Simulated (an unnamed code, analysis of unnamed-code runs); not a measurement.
**monolayer YCl3 with Re_Y**

Question: what does Re_Y cost in monolayer YCl3, which spin state does it take, and where do its states lie against the vacuum level? Model: a cell of 32 host atoms with 1 Y taken out and 1 Re put in, with vacuum above and below.

Main program and level: unnamed code; plane-wave PAW DFT, PBE; supercells relaxed in a periodic cell with vacuum, the primitive cell and the final single points with the Coulomb interaction cut along the normal.

Most raw output is cut from this account.

## 1. The structure

The cell holds 32 atoms: 7 Y, 24 Cl and 1 Re. Its edges and angles: a = 13.959 Å, b = 13.959 Å, c = 33.000 Å, α = 90.0°, β = 90.0°, γ = 119.9°. It derives from YCl3 (YCl3 monolayer (from C2/m)), repeated 2×2×1. Vacuum lies along c. Nearest the centre at fractional (0.519, 0.352, 0.500): Re18 at 0.00 Å, Cl6 at 2.66 Å, Cl27 at 2.66 Å, Cl23 at 2.66 Å, Cl20 at 2.66 Å, Cl32 at 2.66 Å, Cl5 at 2.66 Å, Y9 at 4.03 Å.

Coordinates:

```xyz
32
Lattice="13.9585 -0.0168 0.0000 -6.9537 12.1032 0.0000 0.0000 0.0000 33.0000" Properties=species:S:1:pos:R:3
Y     4.7853    0.2248   16.5000
Y    -2.1838    4.2638   16.5000
Cl   -0.0142   -0.0245   17.9989
Cl   -0.0028    4.5150   17.9981
Cl    3.9189    2.2421   17.9981
Cl    2.6156    4.5131   15.0011
Cl   -1.3175    2.2465   15.0019
Cl    2.6042   -0.0264   15.0019
Y     1.3084    6.2764   16.5000
Y    -5.6607   10.3154   16.5000
Cl   -3.4910    6.0271   17.9989
Cl   -3.4796   10.5666   17.9981
Cl    0.4421    8.2937   17.9981
Cl   -0.8612   10.5647   15.0011
Cl   -4.7943    8.2981   15.0019
Cl   -0.8726    6.0252   15.0019
Y    11.7645    0.2164   16.5000
Re    4.7954    4.2554   16.5000
Cl    6.9650   -0.0329   17.9989
Cl    6.9765    4.5066   17.9981
Cl   10.8982    2.2337   17.9981
Cl    9.5949    4.5047   15.0011
Cl    5.6618    2.2381   15.0019
Cl    9.5835   -0.0348   15.0019
Y     8.2877    6.2680   16.5000
Y     1.3186   10.3070   16.5000
Cl    3.4882    6.0187   17.9989
Cl    3.4997   10.5582   17.9981
Cl    7.4213    8.2853   17.9981
Cl    6.1181   10.5563   15.0011
Cl    2.1849    8.2897   15.0019
Cl    6.1066    6.0168   15.0019
```

The cell's shortest repeat is 14.0 Å.

## 2. The perfect sheet

One layer is cut from the bulk crystal and relaxed, atoms and in-plane cell, with the Coulomb interaction cut along the normal so that the layer doesn't feel its images.

The input, cell/input.yaml:

```yaml
crystal:
  lattice:
    - [6.900181, 0.0, 0.0]
    - [-3.430243, 5.987147, 0.0]
    - [0.0, 0.0, 26.970055]
  atoms:
    - { symbol: "Y", position: [0.705377, 0.037377, 0.5] }
    - { symbol: "Y", position: [0.037377, 0.705377, 0.5] }
    - { symbol: Cl, position: [0.0, 0.0, 0.5550621] }
    - { symbol: Cl, position: [0.3833346, 0.7413346, 0.5535016] }
    - { symbol: Cl, position: [0.7413346, 0.3833346, 0.5535016] }
    - { symbol: Cl, position: [0.742754, 0.742754, 0.4449379] }
    - { symbol: Cl, position: [0.0014194, 0.3594194, 0.4464984] }
    - { symbol: Cl, position: [0.3594194, 0.0014194, 0.4464984] }
  periodic: [true, true, false]
basis:
  ecutwfc: 420
  xc_grid: 2
hamiltonian:
  xc: pbe
kpoints:
  mp_grid: { grid: [6, 6, 1] }
scf:
  occupations: { method: fermi_dirac, width: 0.02 }
  max_iter: 60
relax:
  f_tol: 0.005
  max_steps: 60
  cell: {}
output:
  forces: true
checkpoint:
  write: "../cell.run"
  compress: false
  write_wavefunctions: false
  write_every: 100000
```

Command:

```sh
$ dft run input.yaml --threads 4 --pin off --max-ram 9420MiB --backend cpu --events-out ev --progress --plain --runs-dir out
```

Run time: 51 s. Hardware: 4 threads of Arm Neoverse V1, shared host; peak memory 1.9 GiB; 3.3 min of CPU time.

The in-plane vectors went from 6.900 and 6.900 Å, as in the bulk, to 6.979 and 6.979 Å; the layer is 3.00 Å thick between its outer atoms.

## 3. Does the sheet stay flat and symmetric?

The defect-free supercell is relaxed from atoms displaced by 0.08 Å at random. A buckling or a charge-density wave of the sheet itself would otherwise be counted to the defect.

The input, pristine.relax/input.yaml:

```yaml
crystal:
  lattice:
    - [13.9585118253, -0.0167843072, 0.0]
    - [-6.9536694176, 12.1031737871, 0.0]
    - [0.0, 0.0, 15.0]
  atoms:
    - { symbol: "Y", position: [0.352316121, 0.019060879, 0.5] }
    - { symbol: "Y", position: [0.019060879, 0.352316121, 0.5] }
    - { symbol: Cl, position: [-0.0020282983, -0.0020282983, 0.5999265793] }
    - { symbol: Cl, position: [0.1857672228, 0.3732984187, 0.599876373] }
    - { symbol: Cl, position: [0.3732984187, 0.1857672228, 0.599876373] }
    - { symbol: Cl, position: [0.3734052983, 0.3734052983, 0.4000734207] }
    - { symbol: Cl, position: [-0.0019214187, 0.1856097772, 0.400123627] }
    - { symbol: Cl, position: [0.1856097772, -0.0019214187, 0.400123627] }
    - { symbol: "Y", position: [0.352316121, 0.519060879, 0.5] }
    - { symbol: "Y", position: [0.019060879, 0.852316121, 0.5] }
    - { symbol: Cl, position: [-0.0020282983, 0.4979717017, 0.5999265793] }
    - { symbol: Cl, position: [0.1857672228, 0.8732984187, 0.599876373] }
    - { symbol: Cl, position: [0.3732984187, 0.6857672228, 0.599876373] }
    - { symbol: Cl, position: [0.3734052983, 0.8734052983, 0.4000734207] }
    - { symbol: Cl, position: [-0.0019214187, 0.6856097772, 0.400123627] }
    - { symbol: Cl, position: [0.1856097772, 0.4980785813, 0.400123627] }
    - { symbol: "Y", position: [0.852316121, 0.019060879, 0.5] }
    - { symbol: "Y", position: [0.519060879, 0.352316121, 0.5] }
    - { symbol: Cl, position: [0.4979717017, -0.0020282983, 0.5999265793] }
    - { symbol: Cl, position: [0.6857672228, 0.3732984187, 0.599876373] }
    - { symbol: Cl, position: [0.8732984187, 0.1857672228, 0.599876373] }
    - { symbol: Cl, position: [0.8734052983, 0.3734052983, 0.4000734207] }
    - { symbol: Cl, position: [0.4980785813, 0.1856097772, 0.400123627] }
    - { symbol: Cl, position: [0.6856097772, -0.0019214187, 0.400123627] }
    - { symbol: "Y", position: [0.852316121, 0.519060879, 0.5] }
    - { symbol: "Y", position: [0.519060879, 0.852316121, 0.5] }
    - { symbol: Cl, position: [0.4979717017, 0.4979717017, 0.5999265793] }
    - { symbol: Cl, position: [0.6857672228, 0.8732984187, 0.599876373] }
    - { symbol: Cl, position: [0.8732984187, 0.6857672228, 0.599876373] }
    - { symbol: Cl, position: [0.8734052983, 0.8734052983, 0.4000734207] }
    - { symbol: Cl, position: [0.4980785813, 0.6856097772, 0.400123627] }
    - { symbol: Cl, position: [0.6856097772, 0.4980785813, 0.400123627] }
basis:
  ecutwfc: 420
  xc_grid: 2
hamiltonian:
  xc: pbe
kpoints:
  mp_grid: { grid: [1, 1, 1] }
scf:
  occupations: { method: fermi_dirac, width: 0.01 }
  max_iter: 60
output:
  forces: true
relax:
  f_tol: 0.015
  max_steps: 100
  random_displacement: { amplitude: 0.08, seed: 3615 }
```

Elapsed: 31 s, on 4 threads; peak memory 1.8 GiB.

At the zone centre alone the symmetric supercell lies within 1 meV an atom of the primitive cell's dense mesh.

It returns to the energy of the symmetric cell, so the symmetric sheet is kept as the host.

## 4. Band edges against the vacuum level

With the interaction cut along the normal, the potential far from the sheet is the zero of energy, so band edges and defect states of different cells share one scale, as long as a cell has no dipole along the normal.

The input, host/input.yaml:

```yaml
crystal:
  lattice:
    - [6.9792559126, -0.0083921536, 0.0]
    - [-3.4768347088, 6.0515868935, 0.0]
    - [0.0, 0.0, 33.0]
  atoms:
    - { symbol: "Y", position: [0.7046322419, 0.0381217581, 0.5] }
    - { symbol: "Y", position: [0.0381217581, 0.7046322419, 0.5] }
    - { symbol: Cl, position: [-0.0040565965, -0.0040565965, 0.5454211724] }
    - { symbol: Cl, position: [0.3715344456, 0.7465968374, 0.5453983513] }
    - { symbol: Cl, position: [0.7465968374, 0.3715344456, 0.5453983513] }
    - { symbol: Cl, position: [0.7468105965, 0.7468105965, 0.4545788276] }
    - { symbol: Cl, position: [-0.0038428374, 0.3712195544, 0.4546016487] }
    - { symbol: Cl, position: [0.3712195544, -0.0038428374, 0.4546016487] }
  periodic: [true, true, false]
basis:
  ecutwfc: 420
  xc_grid: 2
hamiltonian:
  xc: pbe
kpoints:
  mp_grid: { grid: [2, 2, 1] }
  band_path: { path: [VBM, CBM], npoints: 1 }
scf:
  occupations: { method: fixed }
  max_iter: 60
output:
  forces: true
  eigenvalues: true
  write_potential: true
  volumetric_format: npy
```

The job ended after 27 s (4 threads; peak memory 1.6 GiB; 1.8 min of CPU time).

The band edges were searched for over the zone, on the density of this mesh. The valence top lies 8.39 eV and the conduction bottom 3.27 eV below the vacuum level: a gap of 5.12 eV.

## 5. Relaxing the neutral defect

Atoms start from random displacements, so no symmetry is imposed. The relaxation runs in a plain periodic cell, 17 Å high against 33 Å with the cut-off, with 14 Å between the perfect sheet and its image; that is cheaper, but a defect with a dipole feels the field of its images there. Several total moments are run in turn (0 without spin polarisation, the others held), because an open shell can settle in more than one spin state.

The input, q0_M2.relax_smeared/input.yaml:

```yaml
crystal:
  lattice:
    - [13.95851183, -0.01678431, 0.0]
    - [-6.95366942, 12.10317379, 0.0]
    - [0.0, 0.0, 17.0]
  atoms:
    - { symbol: "Y", position: [0.35231612, 0.01906088, 0.5] }
    - { symbol: "Y", position: [0.01906088, 0.35231612, 0.5] }
    - { symbol: Cl, position: [-0.0020283, -0.0020283, 0.58817051] }
    - { symbol: Cl, position: [0.18576722, 0.37329842, 0.58812621] }
    - { symbol: Cl, position: [0.37329842, 0.18576722, 0.58812621] }
    - { symbol: Cl, position: [0.3734053, 0.3734053, 0.41182949] }
    - { symbol: Cl, position: [-0.00192142, 0.18560978, 0.41187379] }
    - { symbol: Cl, position: [0.18560978, -0.00192142, 0.41187379] }
    - { symbol: "Y", position: [0.35231612, 0.51906088, 0.5] }
    - { symbol: "Y", position: [0.01906088, 0.85231612, 0.5] }
    - { symbol: Cl, position: [-0.0020283, 0.4979717, 0.58817051] }
    - { symbol: Cl, position: [0.18576722, 0.87329842, 0.58812621] }
    - { symbol: Cl, position: [0.37329842, 0.68576722, 0.58812621] }
    - { symbol: Cl, position: [0.3734053, 0.8734053, 0.41182949] }
    - { symbol: Cl, position: [-0.00192142, 0.68560978, 0.41187379] }
    - { symbol: Cl, position: [0.18560978, 0.49807858, 0.41187379] }
    - { symbol: "Y", position: [0.85231612, 0.01906088, 0.5] }
    - { symbol: Re, position: [0.51906088, 0.35231612, 0.5] }
    - { symbol: Cl, position: [0.4979717, -0.0020283, 0.58817051] }
    - { symbol: Cl, position: [0.68576722, 0.37329842, 0.58812621] }
    - { symbol: Cl, position: [0.87329842, 0.18576722, 0.58812621] }
    - { symbol: Cl, position: [0.8734053, 0.3734053, 0.41182949] }
    - { symbol: Cl, position: [0.49807858, 0.18560978, 0.41187379] }
    - { symbol: Cl, position: [0.68560978, -0.00192142, 0.41187379] }
    - { symbol: "Y", position: [0.85231612, 0.51906088, 0.5] }
    - { symbol: "Y", position: [0.51906088, 0.85231612, 0.5] }
    - { symbol: Cl, position: [0.4979717, 0.4979717, 0.58817051] }
    - { symbol: Cl, position: [0.68576722, 0.87329842, 0.58812621] }
    - { symbol: Cl, position: [0.87329842, 0.68576722, 0.58812621] }
    - { symbol: Cl, position: [0.8734053, 0.8734053, 0.41182949] }
    - { symbol: Cl, position: [0.49807858, 0.68560978, 0.41187379] }
    - { symbol: Cl, position: [0.68560978, 0.49807858, 0.41187379] }
basis:
  ecutwfc: 420
  xc_grid: 2
hamiltonian:
  xc: pbe
kpoints:
  mp_grid: { grid: [1, 1, 1] }
magnetization:
  spin_polarized: true
  initial_magnetization: 2
  spin_locking: { lock_magnetization: hard }
scf:
  occupations: { method: fermi_dirac, width: 0.01 }
  max_iter: 60
output:
  forces: true
relax:
  f_tol: 0.02
  max_steps: 80
  random_displacement: { amplitude: 0.08, seed: 3566 }
```

It took 4.7 min on 4 threads; peak memory 3.3 GiB; 19 min of CPU time.

In the next tables energies count from the displaced start, and moves from the positions in the input.

Step by step:

| step | energy less that of the first step (eV) | largest force component (eV/Å) |
| --- | --- | --- |
| 1 | 0.0000 | 1.1730 |
| 2 | -1.4781 | 0.4473 |
| 3 | -1.6750 | 0.1376 |
| 4 | -1.6851 | 0.0848 |
| 5 | -1.6885 | 0.0406 |
| 6 | -1.6900 | 0.0231 |
| 7 | -1.6906 | 0.0157 |

The atoms that moved most (Å, from the sites as typed, ahead of the random displacement, the mean shift of all atoms taken out):

| atom | dx | dy | dz | length |
| --- | --- | --- | --- | --- |
| Cl32 | -0.272 | -0.069 | 0.149 | 0.318 |
| Cl20 | -0.198 | -0.190 | -0.142 | 0.309 |
| Cl6 | 0.188 | -0.185 | 0.093 | 0.280 |
| Cl5 | -0.059 | 0.254 | -0.097 | 0.279 |
| Cl23 | 0.010 | 0.244 | 0.076 | 0.256 |
| Cl27 | 0.212 | -0.114 | -0.060 | 0.248 |
| Y9 | 0.167 | -0.084 | 0.009 | 0.188 |
| Y1 | 0.017 | 0.175 | -0.014 | 0.176 |

The relaxed structure:

```xyz
32
Lattice="13.9585 -0.0168 0.0000 -6.9537 12.1032 0.0000 0.0000 0.0000 17.0000" Properties=species:S:1:pos:R:3
Y     4.8103    0.3996    8.4800
Y    -2.1669    4.3017    8.4916
Cl   -0.0069   -0.0537    9.9912
Cl    0.0303    4.5321    9.9977
Cl    3.8683    2.4964    9.8946
Cl    2.8120    4.3277    7.0875
Cl   -1.3447    2.2670    6.9867
Cl    2.6464   -0.0196    6.9847
Y     1.4842    6.1920    8.5028
Y    -5.6175   10.3070    8.4955
Cl   -3.6105    5.9569   10.0080
Cl   -3.4583   10.7187    9.9951
Cl    0.5668    8.2195    9.9951
Cl   -0.8558   10.6930    6.9892
Cl   -4.9182    8.2226    6.9836
Cl   -0.7297    5.9672    6.9964
Y    11.7741    0.2197    8.4881
Re    4.7710    4.2436    8.4971
Cl    6.9555   -0.0225    9.9948
Cl    6.7869    4.3168    9.8501
Cl   10.9442    2.2520    9.9892
Cl    9.5924    4.5405    6.9849
Cl    5.6804    2.4823    7.0717
Cl    9.5992   -0.0760    6.9874
Y     8.1602    6.1909    8.4997
Y     1.3039   10.2875    8.4930
Cl    3.7086    5.9046    9.9327
Cl    3.4833   10.5847    9.9931
Cl    7.4553    8.2650   10.0075
Cl    6.1632   10.5821    6.9912
Cl    2.2010    8.2614    6.9917
Cl    5.8433    5.9475    7.1448
```

Neighbours of the ideal centre at the end:

| atom | distance (Å) |
| --- | --- |
| Re18 | 0.027 |
| Cl20 | 2.407 |
| Cl32 | 2.408 |
| Cl5 | 2.429 |
| Cl6 | 2.436 |
| Cl27 | 2.440 |
| Cl23 | 2.443 |
| Y9 | 3.836 |
| Y1 | 3.856 |
| Y25 | 3.882 |

All neutral relaxations:

| moment (μB) | filling | outcome | structures computed | largest displacement from the input (Å) | added thickness (Å) | time |
| --- | --- | --- | --- | --- | --- | --- |
| 0 | fixed | not converged | - | - | - | 35 s |
| 0 | smeared | converged | 5 | 0.31 | 0.04 | 98 s |
| 2 | smeared | converged | 7 | 0.32 | 0.03 | 4.7 min |

With the common shift of the atoms taken out, the largest displacement is 0.32 Å, and the sheet with its defect is 0.03 Å thicker than the perfect one.

(Continued in part 2 of 2.)

[Logs are printed without paths, hosts, clocks, repeated set-up lines and the standing remarks that a program may print on its own settings, such as how far it seeks lower states.]

[Hosts, paths, dates, database ids (printed as entryN), source tags and the programs' standing remarks are cut or masked in the printed files.]

[Maps of the electrostatic potential energy from the unnamed code leave out the sawtooth potential of an applied field or a dipole correction, so their vacuum need not be flat.]
